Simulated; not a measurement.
# YScO3 (Pnma): N_O, q = −1, part 2 of 2

Wanted: the geometry of N_O at charge −1 in YScO3 (Pnma), and the states that it brings. We take a cell of 40 host atoms with 1 O taken out and 1 N put in.

Plane-wave PAW DFT, PBEsol; relaxation and single points of a defect supercell at fixed charge in a uniform background.

So far: Starting point; Relaxing the atoms, PBEsol.

### Step 3. Single point on the relaxed structure

Level of this step: plane-wave PAW DFT, PBEsol; single point of a charged defect supercell on the structure relaxed with PBEsol; PAW set soft_1.

This run also reports how far each state near the gap is spread.

File qm1.point/input.yaml:

```yaml
crystal:
  checkpoint: "../qm1.relax.run"
  host: checkpoint
total_charge: -1
basis:
  ecutwfc: 420
  xc_grid: 2
hamiltonian:
  xc: pbesol
  pseudopotentials: { kind: paw, paw: { folder: soft_1 }, xc_functional: pbe }
kpoints:
  mp_grid: { grid: [1, 1, 1], shift: [0.25, 0.25, 0.25] }
scf:
  occupations: { method: fixed }
  max_iter: 100
output:
  forces: true
  eigenvalues: true
  charged_corrections:
    epsilon: [4.84, 4.59, 4.85]
    static_epsilon: [22.17, 34.23, 25.6]
    defect_position: [0.468641, 0.161615, 0.781359]
  eigenstates: { localisation: true }
  populations: true
  band_densities: [{ bands: [v1, v1] }, { bands: [c1, c1] }]
  write_density: true
  write_potential: true
  volumetric_format: npy
  elf: true
checkpoint:
  read: "../qm1.relax.run"
  write: "../qm1.point.run"
  compress: false
  write_wavefunctions: false
  write_every: 100000
```

The run is started by

```
> dft run input.yaml --threads 4 --pin off --max-ram 15073MiB --backend cpu --events-out ev --progress --plain --runs-dir out
```

Numbers of over 12 decimals in the logs are rounded to 6 here.

What it wrote:

```text
[...]
crystal.checkpoint: the structure is that of <dir>, a `relax` run, at its step 5: its result, under pbesol at a charge of -1 e; 40 atoms read, 0 with a starting moment; crystal.structure_sha256 for this input is
[...]
Crystal: 40 atoms, lattice volume = 482.210 Å³
Basis set: ecut = 420 eV, 9391 PW (Γ), exchange–correlation on 128×108×144 points (8 copies of the dense FFT grid, shifted against one another)
Bands: 200, of which v1, the nominal top of the filled ones, is band 160 counted from 1 (159 counted from 0)
Symmetry: 1 space group operations
[...]
k-points: 1
[...]
Stability of the state it starts from, as read at its close in the unpolarized treatment: not read negative (Ritz values of 1 − χ₀K, real part plus size of imaginary part, from 1.1 to 1.3, by its mixing steps under no symmetry)
[...]
SCF iter   1: F=—  HF=-60599.759892 eV  |F-HF|=—  |Δ(HF+E_count)|=         —  Δρ=2.63e-6  dr2=2.77e-8  ethr=2.74e-11  ⟨swp⟩=3.0  Hψ=493  notcnv=0
[...]
SCF iter   2: F=-60599.759892 eV  HF=-60599.759892 eV  |F-HF|=7.86e-10  |Δ(HF+E_count)|=  1.09e-10  Δρ=1.18e-6  dr2=5.94e-9  ethr=8.67e-12  ⟨swp⟩=7.0  Hψ=975  notcnv=0
SCF 1 converged in 2 iterations: F = -60599.759892 eV  dr2 = 5.94e-9
[...]
SCF converged after 2 iterations
Free energy (F): -60599.759892 eV
[...]
Internal energy: -60599.759892 eV  (E = F + TS)
E sigma→0 (E₀):  -60599.759892 eV
Fermi energy:    10.309550 eV
[...]
--- Forces (eV/Å), atoms counted from 1 ---
  atom   1  Y      0.00618982     0.01320952     0.00324091
  atom   2  Y      0.00528487    -0.01204137     0.00054754
  [... 1 atom left out ...]
  atom   4  Y      0.01052306     0.00553607     0.01049934
  [... 3 atoms left out ...]
  atom   8  Y     -0.01813882    -0.00189953    -0.00423540
  atom   9  Sc    -0.01222954    -0.02720429     0.01019235
  [... 6 atoms left out ...]
  atom  16  Sc    -0.01114418     0.02357107     0.00707768
  atom  17  N     -0.02681990     0.00269238    -0.02798444
  [... 1 atom left out ...]
  atom  19  O      0.00152635    -0.00058782    -0.00055935
  [... 1 atom left out ...]
  atom  21  O      0.00251281     0.00059009     0.00534522
  [... 2 atoms left out ...]
  atom  24  O      0.00225849    -0.00788166     0.00359537
  atom  25  O      0.00467316     0.00684537     0.00151698
  [... 10 atoms left out ...]
  atom  36  O     -0.00195971     0.00424212     0.00358102
  [... 4 atoms left out ...]
  max |Σ_I F_I| component: 2.00e-5 eV/Å
[...]
F Makov-Payne    = n/a  (the rows are of the electrons' constant alone; dft place-levels tells what screens the charge)
[...]
--- Band table (eV) ---
[...]
--- Löwdin populations: 40 sites ---
  site symbol       q [e]
     0      Y      9.9549
     1      Y      9.9550
  [... 1 atom left out ...]
     3      Y      9.9998
  [... 3 atoms left out ...]
     7      Y     10.0380
     8     Sc     10.0225
  [... 6 atoms left out ...]
    15     Sc     10.0178
    16      N      5.7383
  [... 1 atom left out ...]
    18      O      6.6742
  [... 1 atom left out ...]
    20      O      6.6750
  [... 2 atoms left out ...]
    23      O      6.6825
    24      O      6.6815
  [... 10 atoms left out ...]
    35      O      6.6736
  [... 4 atoms left out ...]
  spilling = 0.003426 (of n_electrons = 320.000000)
--- Band densities, each state counted as filled ---
  window                                       electrons  max residual (eV)  cut levels
  bands: [v1, v1]                               2.000000             2.2e-9           0
  bands: [c1, c1]                               2.000000             2.6e-5           0
```

Wall time 4.7 s (4 threads of Arm Neoverse V2, shared host); peak memory 0.85 GiB.

States next to the filling edge at the first k-point, on the run's own zero (eigenstates.tsv). The participation number counts the atoms that a state is spread over, of 40; bands count from 0.

| spin | band | energy (eV) | occupation | participation | largest share on | share |
| --- | --- | --- | --- | --- | --- | --- |
| both | 154 | 9.110 | 2.00 | 20.4 | O25 | 0.09 |
| both | 155 | 9.273 | 2.00 | 22.7 | O18 | 0.08 |
| both | 156 | 9.302 | 2.00 | 20.7 | O23 | 0.09 |
| both | 157 | 9.938 | 2.00 | 2.9 | N17 | 0.57 |
| both | 158 | 10.030 | 2.00 | 3.6 | N17 | 0.51 |
| both | 159 | 10.309 | 2.00 | 2.7 | N17 | 0.60 |
| both | 160 | 14.053 | 0.00 | 16.6 | Sc15 | 0.11 |
| both | 161 | 14.167 | 0.00 | 17.9 | Sc10 | 0.11 |
| both | 162 | 14.186 | 0.00 | 21.7 | Sc12 | 0.09 |
| both | 163 | 14.231 | 0.00 | 20.0 | Sc13 | 0.12 |
| both | 164 | 14.270 | 0.00 | 19.4 | Sc11 | 0.12 |

Under PBEsol at one point at (¼, ¼, ¼), the highest filled state is spread over 3 of 40 atoms, and the lowest empty one, 3.74 eV above it, is spread over 17 of 40 atoms.

Löwdin populations of the atoms near the centre, and their excess over far atoms of the same element, which can also hold differences between inequivalent host sites (the log counts sites from 0):

| atom | distance from the centre (Å) | electrons | excess |
| --- | --- | --- | --- |
| N17 | 0.02 | 5.738 | - |
| Sc16 | 2.04 | 10.018 | 0.061 |
| Sc9 | 2.05 | 10.022 | 0.066 |
| Y8 | 2.18 | 10.038 | 0.081 |
| Y4 | 2.30 | 10.000 | 0.043 |
| O19 | 2.92 | 6.674 | -0.008 |
| O21 | 2.93 | 6.675 | -0.007 |
| O24 | 2.98 | 6.683 | 0.000 |

Smooth density of the highest filled band in the bc plane at fractional x = 0.469, through the centre, with atoms of Y and Sc and N and O within 0.45 Å of it.

Values in Å⁻³, 13 rows by 16 columns, each cell a mean:
```
0.01 0.02 0.01 0.00 0.00 0.00 0.00 0.00 0.00 0.00 0.00 0.00 0.00 0.00 0.00 0.00
0.01 0.05 0.10 0.04 0.01 0.00 0.00 0.00 0.00 0.00 0.00 0.00 0.00 0.00 0.00 0.00
0.01 0.05 0.27 0.13 0.02 0.01 0.00 0.00 0.00 0.00 0.00 0.00 0.00 0.00 0.00 0.00
0.00 0.04 0.22 0.15 0.02 0.00 0.01 0.00 0.00 0.00 0.00 0.00 0.00 0.00 0.00 0.00
0.00 0.00 0.02 0.03 0.02 0.00 0.00 0.00 0.00 0.00 0.00 0.00 0.00 0.00 0.00 0.00
0.00 0.00 0.00 0.00 0.00 0.00 0.00 0.00 0.00 0.00 0.00 0.00 0.00 0.00 0.00 0.00
0.00 0.00 0.01 0.05 0.03 0.00 0.00 0.00 0.00 0.00 0.00 0.00 0.00 0.00 0.00 0.00
0.00 0.00 0.00 0.03 0.03 0.00 0.00 0.00 0.00 0.00 0.00 0.00 0.00 0.00 0.00 0.00
0.00 0.00 0.00 0.00 0.01 0.00 0.00 0.00 0.00 0.00 0.00 0.00 0.00 0.00 0.00 0.00
0.00 0.00 0.00 0.00 0.00 0.00 0.00 0.00 0.00 0.00 0.00 0.00 0.00 0.01 0.00 0.00
0.00 0.00 0.00 0.00 0.00 0.00 0.00 0.00 0.00 0.00 0.00 0.00 0.00 0.00 0.00 0.00
0.00 0.00 0.00 0.00 0.00 0.00 0.00 0.00 0.00 0.00 0.00 0.00 0.00 0.00 0.00 0.00
0.02 0.00 0.00 0.00 0.00 0.00 0.00 0.00 0.00 0.00 0.00 0.00 0.00 0.00 0.00 0.01
```
Columns run along b (7.8 Å), rows up along c (9.7 Å). Atoms in or near the plane, at fractional coordinates: Y at (0.10, 0.33), Sc at (0.50, 0.00), Sc at (0.01, 0.99), N at (0.16, 0.78), O at (0.78, 0.03), O at (0.23, 0.46), O at (0.84, 0.22).

Smooth density of the lowest empty band in the bc plane at fractional x = 0.469, through the centre, with atoms of Y and Sc and N and O within 0.45 Å of it.

Ten steps, logarithmic in the rise over the least value, from '0' (0.00 Å⁻³) to '9' (0.11 Å⁻³), each cell a mean:
```
6553222222587323443245
5344322223577532232245
4323322223466542222334
3323322223344433223333
2222222222233222222332
2222222222222222222333
4332222222334433222455
5433222222344443322345
4433222222234443222223
2333222222223332222222
2233222222222222232222
2234322222222222222222
2224544322222222222222
2223434322322222222222
3332222222332222222223
4432222222333222222223
3443332222223322222332
3333333333333322222333
3333333344443322233233
4433223345554322233223
5543222346775432223323
7653223336997432223444
8853233457997422222456
7742223347996023432236
```
Columns run along b (7.8 Å), rows up along c (9.7 Å). Atoms in or near the plane, at fractional coordinates: Y at (0.10, 0.33), Sc at (0.50, 0.00), Sc at (0.01, 0.99), N at (0.16, 0.78), O at (0.78, 0.03), O at (0.23, 0.46), O at (0.84, 0.22).

Electrostatic potential energy in the bc plane at fractional x = 0.469, through the centre, with atoms of Y and Sc and N and O within 0.45 Å of it. With pseudopotentials it is smooth inside the atoms' cores, unlike the true potential.

Ten even steps from '_' (-38 eV) to '@' (14 eV), each cell a mean:
```
____--##@@@@@@@@@@##==....==##%%++--++%%##--
++++**%%@@@@@@@@@@@@%%**++**%%@@@@%%%%@@@@##
@@%%%%%%@@@@@@@@@@@@@@@@%%%%@@@@@@@@@@@@@@@@
@@%%++==##@@@@@@@@@@@@@@@@@@@@@@@@%%%%%%%%@@
@@##::__..##@@%%%%%%%%@@@@@@@@@@@@%%##****%%
%%%%++____==%%%%##**##%%@@@@@@@@@@%%**==--++
##%%%%**==**@@%%##++++##%%@@@@@@@@%%##==--==
##%%@@@@@@@@@@@@%%##**##%%@@@@@@@@@@%%##++++
%%%%@@@@@@@@@@@@@@%%%%%%%%@@@@@@%%%%@@@@%%%%
@@@@@@@@@@@@@@@@@@@@@@@@@@@@@@%%++--**@@@@@@
@@@@@@@@@@@@@@@@@@@@@@@@@@@@@@@@**====%%@@@@
@@@@@@**==++%%@@@@@@@@@@@@@@@@@@@@%%##@@@@@@
@@@@@@++..__==%%@@@@@@@@@@@@@@@@@@@@@@@@@@@@
%%%%%%%%--..::##@@@@%%%%%%%%@@@@@@@@@@@@@@%%
++==++##%%****%%@@%%**====**%%@@@@@@@@@@%%##
::____--##@@@@@@@@%%++..__::++%%@@@@@@@@%%**
::______==%%@@@@@@%%**::____::**%%**++##%%##
++..____--##@@@@@@@@%%++::..::**%%**----##%%
%%**----==##@@@@@@@@@@%%**++++##%%%%**++##@@
@@%%%%####%%@@@@@@@@@@@@%%%%%%%%@@@@@@%%@@@@
%%@@@@@@@@@@@@@@%%%%##%%@@@@@@@@@@@@@@@@%%%%
++##%%@@@@@@@@@@##++--==##%%@@@@@@@@@@%%**==
__--##@@@@@@@@@@##--____--##@@%%**%%@@##--__
____==%%@@@@@@@@%%==______==%%##--==##%%==__
```
Columns run along b (7.8 Å; values clipped at the 3rd and 97th percentile), rows up along c (9.7 Å). Atoms in or near the plane, at fractional coordinates: Y at (0.10, 0.33), Sc at (0.50, 0.00), Sc at (0.01, 0.99), N at (0.16, 0.78), O at (0.78, 0.03), O at (0.23, 0.46), O at (0.84, 0.22).

### Step 4. Single point

File qm1.s4/input.yaml:

```yaml
crystal:
  checkpoint: "../qm1.relax.run"
  host: checkpoint
total_charge: -1
basis:
  ecutwfc: 420
  xc_grid: 2
hamiltonian:
  xc: pbesol
  pseudopotentials: { kind: paw, paw: { folder: soft_1 }, xc_functional: pbe }
kpoints:
  mp_grid: { grid: [1, 1, 1], shift: [0.25, 0.25, 0.25] }
scf:
  occupations: { method: fixed }
  max_iter: 100
  eigensolver: { kind: davidson }
output:
  forces: true
  eigenvalues: true
  charged_corrections:
    epsilon: [4.84, 4.59, 4.85]
    static_epsilon: [22.17, 34.23, 25.6]
    defect_position: [0.468641, 0.161615, 0.781359]
checkpoint:
  write: "../qm1.s4.run"
  compress: false
  write_wavefunctions: false
  write_every: 100000
```

What it wrote:

```text
[...]
davidson cushion auto → on  (no smearing: the cushion is to keep the highest requested band from converging to the state above it; pin scf.eigensolver.cushion to override)
Crystal: 40 atoms, lattice volume = 482.210 Å³
Basis set: ecut = 420 eV, 9391 PW (Γ), exchange–correlation on 128×108×144 points (8 copies of the dense FFT grid, shifted against one another)
Bands: 200, of which v1, the nominal top of the filled ones, is band 160 counted from 1 (159 counted from 0)
Symmetry: 1 space group operations
[...]
k-points: 1
[...]
SCF iter   1: F=—  HF=-60603.137860 eV  |F-HF|=—  |Δ(HF+E_count)|=         —  Δρ=6.29e-2  dr2=2.38e1  ethr=1.00e-1  ⟨swp⟩=3.0  Hψ=599  notcnv=0
[...]
SCF iter   3: F=—  HF=-60599.745750 eV  |F-HF|=—  |Δ(HF+E_count)|=   1.85e-1  Δρ=1.61e-2  dr2=1.22e0  ethr=1.28e-3  ⟨swp⟩=7.0  Hψ=439  notcnv=0  defer=2
[...]
E sigma→0 (E₀):  -60599.759892 eV
Fermi energy:    10.309516 eV
[...]
--- Forces (eV/Å), atoms counted from 1 ---
  atom   1  Y      0.00616661     0.01322782     0.00320582
  atom   2  Y      0.00526273    -0.01203701     0.00053045
  [... 1 atom left out ...]
  atom   4  Y      0.01059453     0.00553547     0.01051945
  [... 3 atoms left out ...]
  atom   8  Y     -0.01814638    -0.00191054    -0.00431091
  atom   9  Sc    -0.01222946    -0.02713863     0.01024289
  [... 6 atoms left out ...]
  atom  16  Sc    -0.01113841     0.02352555     0.00710645
  atom  17  N     -0.02683617     0.00264331    -0.02797006
  [... 1 atom left out ...]
  atom  19  O      0.00153133    -0.00058364    -0.00056846
  [... 1 atom left out ...]
  atom  21  O      0.00252765     0.00058059     0.00535013
  [... 2 atoms left out ...]
  atom  24  O      0.00223795    -0.00788999     0.00361107
  atom  25  O      0.00466921     0.00685431     0.00152573
  [... 10 atoms left out ...]
  atom  36  O     -0.00196146     0.00424447     0.00358870
  [... 4 atoms left out ...]
  max |Σ_I F_I| component: 1.80e-5 eV/Å
[...]
--- Band table (eV) ---
[...]
[key lines of the parts left out:]
SCF converged after 11 iterations
Free energy (F): -60599.759892 eV
```

Run time: 15 s. Hardware: 4 threads; peak memory 0.96 GiB; 45 s of CPU time.

Reading the cycles: dr2 is the Hartree energy of the density residual (eV), the measure of convergence; HF is the Harris–Foulkes estimate of the energy, which meets the free energy F at convergence.

### Step 5. Single point

qm1.s5/input.yaml, as its differences from qm1.s4/input.yaml of step 4:

```diff
@@ -15,3 +15,3 @@
   max_iter: 100
-  eigensolver: { kind: davidson }
+  mixing: { algorithm: broyden }
 output:
@@ -24,3 +24,3 @@
 checkpoint:
-  write: "../qm1.s4.run"
+  write: "../qm1.s5.run"
   compress: false
```

What it wrote:

```text
[...]
Crystal: 40 atoms, lattice volume = 482.210 Å³
Basis set: ecut = 420 eV, 9391 PW (Γ), exchange–correlation on 128×108×144 points (8 copies of the dense FFT grid, shifted against one another)
Bands: 200, of which v1, the nominal top of the filled ones, is band 160 counted from 1 (159 counted from 0)
Symmetry: 1 space group operations
[...]
k-points: 1
[...]
SCF iter   1: F=—  HF=-60603.710440 eV  |F-HF|=—  |Δ(HF+E_count)|=         —  Δρ=6.39e-2  dr2=2.41e1  ethr=3.10e-3  ⟨swp⟩=4.0  Hψ=656  notcnv=0  defer=33
[...]
SCF iter  11: F=-60599.759892 eV  HF=-60599.759892 eV  |F-HF|=1.08e-8  |Δ(HF+E_count)|=   8.54e-8  Δρ=2.95e-6  dr2=3.02e-8  ethr=3.13e-11  ⟨swp⟩=14.0  Hψ=786  notcnv=0
SCF 1 converged in 11 iterations: F = -60599.759892 eV  dr2 = 3.02e-8
[...]
SCF converged after 11 iterations
Stability not checked: this state was not tested for a lower state beside it, because the mixer in use, unlike msr1, does not test its closes by its own steps (another_mixer; see scf.mixing.algorithm and scf.lower_state_search)
Free energy (F): -60599.759892 eV
[...]
Internal energy: -60599.759892 eV  (E = F + TS)
E sigma→0 (E₀):  -60599.759892 eV
Fermi energy:    10.309537 eV
[...]
--- Forces (eV/Å), atoms counted from 1 ---
  atom   1  Y      0.00617339     0.01322102     0.00321691
  atom   2  Y      0.00526648    -0.01204740     0.00052268
  [... 1 atom left out ...]
  atom   4  Y      0.01056013     0.00554106     0.01050383
  [... 3 atoms left out ...]
  atom   8  Y     -0.01813637    -0.00190178    -0.00424737
  atom   9  Sc    -0.01222709    -0.02720154     0.01020651
  [... 6 atoms left out ...]
  atom  16  Sc    -0.01114101     0.02356958     0.00708947
  atom  17  N     -0.02683153     0.00268993    -0.02797437
  [... 1 atom left out ...]
  atom  19  O      0.00152772    -0.00057655    -0.00056572
  [... 1 atom left out ...]
  atom  21  O      0.00251551     0.00057607     0.00533991
  [... 2 atoms left out ...]
  atom  24  O      0.00224474    -0.00789362     0.00360933
  atom  25  O      0.00466054     0.00685558     0.00153082
  [... 10 atoms left out ...]
  atom  36  O     -0.00195940     0.00424188     0.00358136
  [... 4 atoms left out ...]
  max |Σ_I F_I| component: 1.22e-5 eV/Å
[...]
--- Band table (eV) ---
[...]
```

Wall time 7 s (4 threads); peak memory 0.9 GiB; 26 s of CPU time.

### Step 6. A series in threads

qm1.s0/input.yaml, as its differences from qm1.s5/input.yaml of step 5:

```diff
@@ -15,3 +15,2 @@
   max_iter: 100
-  mixing: { algorithm: broyden }
 output:
@@ -24,3 +23,3 @@
 checkpoint:
-  write: "../qm1.s5.run"
+  write: "../qm1.s0.run"
   compress: false
```

Single points on the same structure, on Arm Neoverse V2, shared host:

| setting | threads | energy less the last (eV) | largest force (eV/Å) | SCF cycles | time | peak memory (GiB) |
| --- | --- | --- | --- | --- | --- | --- |
| 1 | 1 | 0.0000 | 0.028 | 11 | 25 s | 0.86 |
| 2 | 2 | 0.0000 | 0.028 | 11 | 13 s | 0.88 |
| 4 | 4 | 0.0000 | 0.028 | 11 | 6.9 s | 0.90 |
| 8 | 4 | 0.0000 | 0.028 | 11 | 7 s | 0.90 |

From the caveats of place-levels on the PBEsol run of this state at one point at (¼, ¼, ¼), each cut to its opening words:

- charge −1: it parts from the run at its places by a charge that spreads by about 1.3 Å along one vector (1.2 Å or more is wide), by its potential at epsilon [4.84, 4.59, [...]
- charge −1: its displacements don't fall off away from the defect: farther atoms stand 0.042 Å off the host's places

### Step 7. Summary of results

| Quantity | Value |
| --- | --- |
| charge | −1 |
| total moment | none, the run has no spin polarisation |
| energy gained in the first finished relaxation of this state as set up | 0.55 eV, from the randomly displaced start |
| largest displacement from the ideal sites | 0.10 Å |
| neighbours of N17 | Sc 2.04, Sc 2.04, Y 2.20, Y 2.30, O 2.91, O 2.91 Å |
| move of N17 off its site | 0.02 Å |
| highest filled state at the first k-point | spread over 3 of 40 atoms |
| lowest empty state at the first k-point | 3.74 eV above it, spread over 17 of 40 atoms |

What this shows: At charge −1 the cell relaxes by 0.55 eV from its start (a figure that depends in part on that start) in its first finished relaxation; after the last one (PBEsol) atoms stand up to 0.10 Å from the ideal sites; at the first k-point the highest filled state is spread over 3 of 40 atoms and the lowest empty one lies 3.74 eV above it. place-levels (PBEsol) holds charge −1 at 0 μB, and puts (0/−1) at 0.98 eV above the valence top, with a gap of 4.51 eV. The energy fell by 0.549 eV from the randomly displaced start; against the sites as typed, O24 ends farthest off, by 0.10 Å, once the mean shift is taken out. Against a neutral run at the same places, place-levels reads the difference in charge as wide (1.30 Å where it is widest against the cell, wide from 1.21 Å); the carrier so read can be that of either run. Limits: one k-point off the zone centre stands for the whole zone; the images are only 7.8 Å apart; PBEsol makes the gap too small and tends to spread out bound carriers.

[Logs are printed without paths, hosts, clocks, repeated set-up lines and the standing remarks that a program may print on its own settings, such as how far it seeks lower states.]

[Hosts, paths, dates, database ids (printed as entryN), source tags and the programs' standing remarks are cut or masked in the printed files.]

[A defect's name tells the site on which it was built; relaxed atoms can leave that site.]

[For some hosts the program warned that the k-mesh of the response run may be too coarse for force constants and the static dielectric constant; such warnings are not shown here.]
